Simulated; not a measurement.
**LiF (Fm-3m): Li_i (8-fold void), q = +1**

Wanted: the geometry of Li_i (8-fold void) at charge +1 in LiF (Fm-3m), and the states that it brings. We take a cell of 54 host atoms with 1 Li put in.

Calculated with an electronic-structure code; plane-wave PAW DFT, PBEsol and HSE06; relaxation and single points of a defect supercell at fixed charge in a uniform background.

This is a report of a sequence of runs, with most program output left out.

## Step 1: The starting structure

The cell holds 55 atoms: 28 Li and 27 F. Cell: a = 8.499 Å, b = 8.499 Å, c = 8.499 Å, α = 60.0°, β = 60.0°, γ = 60.0°. It derives from LiF (space group Fm-3m). Nearest the centre at fractional (0.083, 0.750, 0.750): Li55 at 0.00 Å, Li17 at 1.73 Å, F54 at 1.73 Å, F16 at 1.73 Å, F12 at 1.73 Å, Li5 at 1.73 Å, Li13 at 1.73 Å, Li35 at 1.73 Å. The cell carries charge +1.

Coordinates:

```xyz
55
Lattice="0.0000 6.0099 6.0099 6.0099 0.0000 6.0099 6.0099 6.0099 0.0000" Properties=species:S:1:pos:R:3 pbc="T T T"
Li    0.0000    0.0000    0.0000
F     2.0033    2.0033    2.0033
Li    2.0033    2.0033    0.0000
F     4.0066    4.0066    2.0033
Li    4.0066    4.0066    0.0000
F     6.0099    6.0099    2.0033
Li    2.0033    0.0000    2.0033
F     4.0066    2.0033    4.0066
Li    4.0066    2.0033    2.0033
F     6.0099    4.0066    4.0066
Li    6.0099    4.0066    2.0033
F     8.0132    6.0099    4.0066
Li    4.0066    0.0000    4.0066
F     6.0099    2.0033    6.0099
Li    6.0099    2.0033    4.0066
F     8.0132    4.0066    6.0099
Li    8.0132    4.0066    4.0066
F    10.0165    6.0099    6.0099
Li    0.0000    2.0033    2.0033
F     2.0033    4.0066    4.0066
Li    2.0033    4.0066    2.0033
F     4.0066    6.0099    4.0066
Li    4.0066    6.0099    2.0033
F     6.0099    8.0132    4.0066
Li    2.0033    2.0033    4.0066
F     4.0066    4.0066    6.0099
Li    4.0066    4.0066    4.0066
F     6.0099    6.0099    6.0099
Li    6.0099    6.0099    4.0066
F     8.0132    8.0132    6.0099
Li    4.0066    2.0033    6.0099
F     6.0099    4.0066    8.0132
Li    6.0099    4.0066    6.0099
F     8.0132    6.0099    8.0132
Li    8.0132    6.0099    6.0099
F    10.0165    8.0132    8.0132
Li    0.0000    4.0066    4.0066
F     2.0033    6.0099    6.0099
Li    2.0033    6.0099    4.0066
F     4.0066    8.0132    6.0099
Li    4.0066    8.0132    4.0066
F     6.0099   10.0165    6.0099
Li    2.0033    4.0066    6.0099
F     4.0066    6.0099    8.0132
Li    4.0066    6.0099    6.0099
F     6.0099    8.0132    8.0132
Li    6.0099    8.0132    6.0099
F     8.0132   10.0165    8.0132
Li    4.0066    4.0066    8.0132
F     6.0099    6.0099   10.0165
Li    6.0099    6.0099    8.0132
F     8.0132    8.0132   10.0165
Li    8.0132    8.0132    8.0132
F    10.0165   10.0165   10.0165
Li    9.0148    5.0082    5.0082
```

Known beforehand: the electronic dielectric constant, 2.09, and the static one, 9.46, from a response run on this crystal (DFPT, PBEsol) at that run's own cell.

The cell's shortest repeat is 8.5 Å.

## Step 2: Geometry, PBEsol

Random displacements of about 0.05 Å break the site symmetry at the start, so that the relaxation can reach a distorted minimum if there is one. Forces are taken at one point at (¼, ¼, ¼). The cell holds 1 electron fewer than the neutral one, with a uniform background that keeps it neutral on the whole.

Input file qp1.relax/input.yaml:

```yaml
crystal:
  lattice:
    - [0.0, 2.00329385, 2.00329385]
    - [2.00329385, 0.0, 2.00329385]
    - [2.00329385, 2.00329385, 0.0]
  atoms:
    - { symbol: Li, position: [0.0, 0.0, 0.0] }
    - { symbol: F, position: [0.5, 0.5, 0.5] }
  supercell: [3, 3, 3]
  defects: [{ interstitial: { symbol: Li, position: [0.083333, 0.75, 0.75] } }]
total_charge: 1
basis:
  ecutwfc: 420
  xc_grid: 2
hamiltonian:
  xc: pbesol
  pseudopotentials: { kind: paw, paw: { folder: soft_1 }, xc_functional: pbe }
kpoints:
  mp_grid: { grid: [1, 1, 1], shift: [0.25, 0.25, 0.25] }
scf:
  occupations: { method: fixed }
  max_iter: 60
output:
  forces: true
  charged_corrections:
    epsilon: 2.09
    static_epsilon: 9.46
    defect_position: [0.083333, 0.75, 0.75]
relax:
  f_tol: 0.02
  max_steps: 60
  random_displacement: { amplitude: 0.05, seed: 2154 }
checkpoint:
  write: "../qp1.relax.run"
  compress: false
  write_wavefunctions: true
  write_every: 100000
```

Started as:

```bash
dft run input.yaml --threads 4 --pin off --max-ram 14131MiB --backend cpu --events-out ev --progress --plain --runs-dir out
```

It took 20 s on 4 threads of Arm Neoverse V1, shared host; peak memory 0.79 GiB; 75 s of CPU time.

Relaxation path:

| step | energy less that of the first step (eV) | largest force component (eV/Å) |
| --- | --- | --- |
| 1 | 0.0000 | 2.0824 |
| 2 | -1.2329 | 1.5043 |
| 3 | -2.4514 | 0.5059 |
| 4 | -2.6427 | 0.0205 |
| 5 | -2.6427 | 0.0207 |
| 6 | -2.6432 | 0.0065 |

The atoms that moved most (Å, from the sites as typed, ahead of the random displacement, the mean shift of all atoms taken out):

| atom | dx | dy | dz | length |
| --- | --- | --- | --- | --- |
| Li17 | -0.215 | -0.215 | -0.215 | 0.372 |
| Li13 | 0.212 | 0.212 | -0.209 | 0.366 |
| Li5 | 0.212 | -0.209 | 0.212 | 0.365 |
| Li35 | -0.209 | 0.212 | 0.211 | 0.365 |
| Li25 | -0.010 | 0.028 | -0.010 | 0.031 |
| Li23 | 0.010 | 0.010 | 0.028 | 0.031 |
| Li37 | 0.028 | -0.010 | -0.010 | 0.031 |
| Li21 | -0.010 | -0.010 | 0.028 | 0.031 |

The largest force component ends at 0.0065 eV/Å, within the tolerance of 0.02 eV/Å. The energy fell by 2.64 eV, counted from the randomly displaced start.

Neighbours of Li55 at the end:

| atom | distance (Å) |
| --- | --- |
| F12 | 1.730 |
| F16 | 1.730 |
| F54 | 1.731 |
| F18 | 1.735 |
| Li17 | 2.101 |
| Li13 | 2.102 |
| Li5 | 2.102 |
| Li35 | 2.103 |

## Step 3: Relaxation, HSE06

A change of functional changes the forces, most of all where a carrier localises, so the structure is relaxed again under HSE06.

The sampling is now the zone centre alone.

Input file qp1.hrelax/input.yaml:

```yaml
crystal:
  checkpoint: "../qp1.relax.run"
  host: checkpoint
total_charge: 1
basis:
  ecutwfc: 420
  xc_grid: 2
hamiltonian:
  xc: hse06
  pseudopotentials: { kind: paw, paw: { folder: soft_1 } }
kpoints:
  mp_grid: { grid: [1, 1, 1] }
scf:
  occupations: { method: fixed }
  max_iter: 60
output:
  forces: true
  charged_corrections:
    epsilon: 2.09
    static_epsilon: 9.46
    defect_position: [0.083333, 0.75, 0.75]
relax:
  f_tol: 0.03
  max_steps: 40
  escape_saddle: false
checkpoint:
  read: "../qp1.relax.run"
  write: "../qp1.hrelax.run"
  compress: false
  write_wavefunctions: true
  write_every: 100000
```

The job ended after 49 s (4 threads; peak memory 0.95 GiB; 2.9 min of CPU time).

No atom moved by 0.005 Å in the relaxation.

The largest force component ends at 0.0207 eV/Å, within the tolerance of 0.03 eV/Å. The energy fell by 0.00 eV.

Neighbours of Li55 at the end:

| atom | distance (Å) |
| --- | --- |
| F12 | 1.729 |
| F16 | 1.729 |
| F54 | 1.730 |
| F18 | 1.733 |
| Li17 | 2.102 |
| Li13 | 2.103 |
| Li5 | 2.103 |
| Li35 | 2.103 |

## Step 4: Single point on the relaxed structure

This run also reports how far each state near the gap is spread.

Input file qp1.hyb/input.yaml:

```yaml
crystal:
  checkpoint: "../qp1.hrelax.run"
  host: checkpoint
total_charge: 1
basis:
  ecutwfc: 420
  xc_grid: 2
hamiltonian:
  xc: hse06
  pseudopotentials: { kind: paw, paw: { folder: soft_1 } }
kpoints:
  mp_grid: { grid: [1, 1, 1] }
scf:
  occupations: { method: fixed }
  max_iter: 60
output:
  forces: true
  charged_corrections:
    epsilon: 2.09
    static_epsilon: 9.46
    defect_position: [0.083333, 0.75, 0.75]
  eigenvalues: true
  eigenstates: { localisation: true }
  populations: true
checkpoint:
  read: "../qp1.hrelax.run"
  write: "../qp1.hyb.run"
  compress: false
  write_wavefunctions: false
  write_every: 100000
```

Elapsed: 22 s, on 4 threads; peak memory 0.96 GiB; 78 s of CPU time.

States next to the filling edge at the first k-point, on the run's own zero (eigenstates.tsv). The participation number counts the atoms that a state is spread over, of 55; bands count from 0.

| spin | band | energy (eV) | occupation | participation | largest share on | share |
| --- | --- | --- | --- | --- | --- | --- |
| both | 130 | -0.642 | 2.00 | 8.1 | F46 | 0.30 |
| both | 131 | -0.642 | 2.00 | 8.4 | F46 | 0.30 |
| both | 132 | -0.642 | 2.00 | 8.2 | F46 | 0.30 |
| both | 133 | -0.483 | 2.00 | 16.8 | F22 | 0.13 |
| both | 134 | -0.483 | 2.00 | 16.9 | F26 | 0.12 |
| both | 135 | -0.483 | 2.00 | 16.3 | F38 | 0.14 |
| both | 136 | 11.035 | 0.00 | 50.0 | F12 | 0.03 |
| both | 137 | 12.495 | 0.00 | 39.2 | F20 | 0.04 |
| both | 138 | 12.576 | 0.00 | 39.3 | F18 | 0.07 |
| both | 139 | 12.579 | 0.00 | 39.7 | F16 | 0.06 |
| both | 140 | 12.579 | 0.00 | 39.8 | F12 | 0.06 |

Under HSE06 at the zone centre alone, the highest filled state is spread over 16 of 55 atoms, and the lowest empty one, 11.52 eV above it, is spread over 50 of 55 atoms.

Valence electrons by atom (Löwdin), nearest atoms first, with the excess over far atoms of the same element, which can also hold differences between inequivalent host sites (the log counts sites from 0):

| atom | distance from the centre (Å) | electrons | excess |
| --- | --- | --- | --- |
| Li55 | 0.01 | 2.200 | -0.005 |
| F16 | 1.73 | 7.733 | -0.007 |
| F18 | 1.73 | 7.733 | -0.008 |
| F12 | 1.73 | 7.733 | -0.007 |
| F54 | 1.74 | 7.733 | -0.007 |
| Li35 | 2.10 | 2.200 | -0.005 |
| Li5 | 2.10 | 2.200 | -0.005 |
| Li17 | 2.11 | 2.200 | -0.005 |

## Step 5: Single point

The energy is taken again at one point at (¼, ¼, ¼), on the same structure.

The sampling is now one point at (¼, ¼, ¼).

qp1.hybq/input.yaml, as its differences from qp1.hyb/input.yaml of step 4:

```diff
@@ -11,3 +11,3 @@
 kpoints:
-  mp_grid: { grid: [1, 1, 1] }
+  mp_grid: { grid: [1, 1, 1], shift: [0.25, 0.25, 0.25] }
 scf:
@@ -22,7 +22,5 @@
   eigenvalues: true
-  eigenstates: { localisation: true }
-  populations: true
 checkpoint:
   read: "../qp1.hrelax.run"
-  write: "../qp1.hyb.run"
+  write: "../qp1.hybq.run"
   compress: false
```

It took 72 s on 4 threads; peak memory 1.1 GiB; 4.2 min of CPU time.

Under HSE06 at one point at (¼, ¼, ¼) the largest force component on this structure is 0.02 eV/Å. Filled and empty levels lie 11.75 eV apart.

From the caveats of place-levels on the HSE06 run of this state at one point at (¼, ¼, ¼), each cut to its opening words:

- charge +1: how wide its charge is, is not read beside other atoms or cores, and a band state would take no correction
- charge +1: its alignment with the host at atomic sites is doubtful: the mean over the far sites moves by -0.0535 eV from their farther parts to their nearer, more than [...]
- charge +1: its displacements don't fall off away from the defect: farther atoms stand 0.013 Å off the host's places

## Step 6: What came out

| Quantity | Value |
| --- | --- |
| charge | +1 |
| total moment | none, the run has no spin polarisation |
| energy gained in the first finished relaxation of this state as set up | 2.64 eV, from the start as set up |
| largest displacement from the places given at the start (HSE06) | 0.38 Å, counted against the far atoms |
| neighbours of Li55 (HSE06) | F 1.73, F 1.73, F 1.73, F 1.73, Li 2.10, Li 2.10, Li 2.10, Li 2.10 Å |
| correction by place-levels, image charge and alignment (HSE06) | 0.46 eV |
| highest filled state at the first k-point | spread over 16 of 55 atoms |
| lowest empty state at the first k-point | 11.52 eV above it, spread over 50 of 55 atoms |

At charge +1 the cell relaxes by 2.64 eV from its start (a figure that depends in part on that start) in its first finished relaxation; after the last one (HSE06) atoms stand up to 0.38 Å from the places given at the start; at the first k-point the highest filled state is spread over 16 of 55 atoms and the lowest empty one lies 11.52 eV above it. place-levels (HSE06) holds charge +1 at 0 μB, and puts (+1/0) at 11.08 eV (no change of the lowest state) above the valence top, with a gap of 11.55 eV. The energy fell by 2.643 eV from the randomly displaced start; against the sites as typed, Li17 ends farthest off, by 0.37 Å, once the mean shift is taken out. Keep in mind: one k-point off the zone centre stands for the whole zone; the images are only 8.5 Å apart.

[Logs are printed without paths, hosts, clocks, repeated set-up lines and the standing remarks that a program may print on its own settings, such as how far it seeks lower states.]

[Hosts, paths, dates, database ids (printed as entryN), source tags and the programs' standing remarks are cut or masked in the printed files.]

[A defect's name tells the site on which it was built; relaxed atoms can leave that site.]

[For some hosts the program warned that the k-mesh of the response run may be too coarse for force constants and the static dielectric constant; such warnings are not shown here.]
